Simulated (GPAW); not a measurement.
Consider CsBr (Pm-3m).

```xyz
2
Lattice="4.2860 0.0000 0.0000 0.0000 4.2860 0.0000 0.0000 0.0000 4.2860" Properties=species:S:1:pos:R:3 pbc="T T T"
Cs    0.0000    0.0000    0.0000
Br    2.1430    2.1430    2.1430
```

Absorber: atom 2, with 8 Cs at 3.71 Å (cubic, site symmetry m-3m). Method: GPAW, PBE, full core hole (charged cell), 4-atom cell with 6.1 Å between holes, 5×5×5 k points, dipole transitions, Gaussian full width 2.52 eV up to 4 eV, rising linearly to 3.5 eV at 25 eV.

The database entry behind the starting cell differs from later determinations by our own check (0.1 to 0.3 % short, probably kX units), so it need not match the best structure at ambient conditions.

What does the Br K edge look like?

Main maxima up to 30 eV above the zero (height): 3.8 eV (1.70), 15.6 eV (1.25) and 28.2 eV (1.29). A K edge sees empty p states on the absorber. 

The Br K spectrum (energy from the lowest empty level; intensity scaled to a mean of 1 over the first 20 eV):

```
E (eV)  intensity
  -2.0       0.00
  -1.4       0.01
  -0.8       0.03
  -0.2       0.09
   0.4       0.21
   1.0       0.42
   1.6       0.71
   2.2       1.07
   2.8       1.43
   3.4       1.67
   4.0       1.67
   4.6       1.44
   5.2       1.09
   5.8       0.79
   6.4       0.64
   7.0       0.64
   7.6       0.71
   8.2       0.78
   8.8       0.81
   9.4       0.84
  10.0       0.87
  10.6       0.91
  11.2       0.94
  11.8       0.96
  12.4       0.98
  13.0       1.02
  13.6       1.08
  14.2       1.15
  14.8       1.21
  15.4       1.25
  16.0       1.24
  16.6       1.20
  17.2       1.14
  17.8       1.08
  18.4       1.04
  19.0       1.02
  19.6       1.01
  20.2       1.01
  20.8       1.02
  21.4       1.05
  22.0       1.10
  22.6       1.14
  23.2       1.17
  23.8       1.19
  24.4       1.19
  25.0       1.18
  25.6       1.18
  26.2       1.19
  26.8       1.22
  27.4       1.26
  28.0       1.28
  28.6       1.28
  29.2       1.24
  29.8       1.17
  30.4       1.09
```

The script folds with a Gaussian, whereas the core hole's own line is a Lorentzian, so the onset is too steep and the first peak too high. The holes are only 6.1 Å apart, so the shape is probably not converged with cell size; no larger cell was run here. Lifetime broadening is put in by hand, and intensities beyond about 20 eV depend on it and on the partial waves. The structure is a published determination, not relaxed.

Measured cost of the runs behind these results (GPAW, PBE, CsBr, cutoff 430 eV), all on 2 MPI ranks of Arm Neoverse V2, shared host:

| run | atoms | k-mesh | spectrum's k-mesh | empty bands | core hole | wall time |
| --- | --- | --- | --- | --- | --- | --- |
| SCF | 2 | 6×6×6 | – | – | – | 5.4 s |
| core-level spectrum | 4 | 4×4×4 | 5×5×5 | 97 | FCH | 48 s |

[Banner, clock and machine lines of the logs are left out without a mark of their own.]

[Logs are printed without paths, hosts, clocks, repeated set-up lines and the standing remarks that a program may print on its own settings, such as how far it seeks lower states.]

[Hosts, paths, dates, database ids (printed as entryN), source tags and the programs' standing remarks are cut or masked in the printed files.]

[Lists of maxima count a maximum above −3 eV only where it reaches 4 % of the highest in the window and stands out from its surroundings by 2 % of it (1.5 % where it reaches 55 %); shoulders and weaker maxima are passed over, and of the rest the first, up to two pre-edge ones and the few strongest are named.]
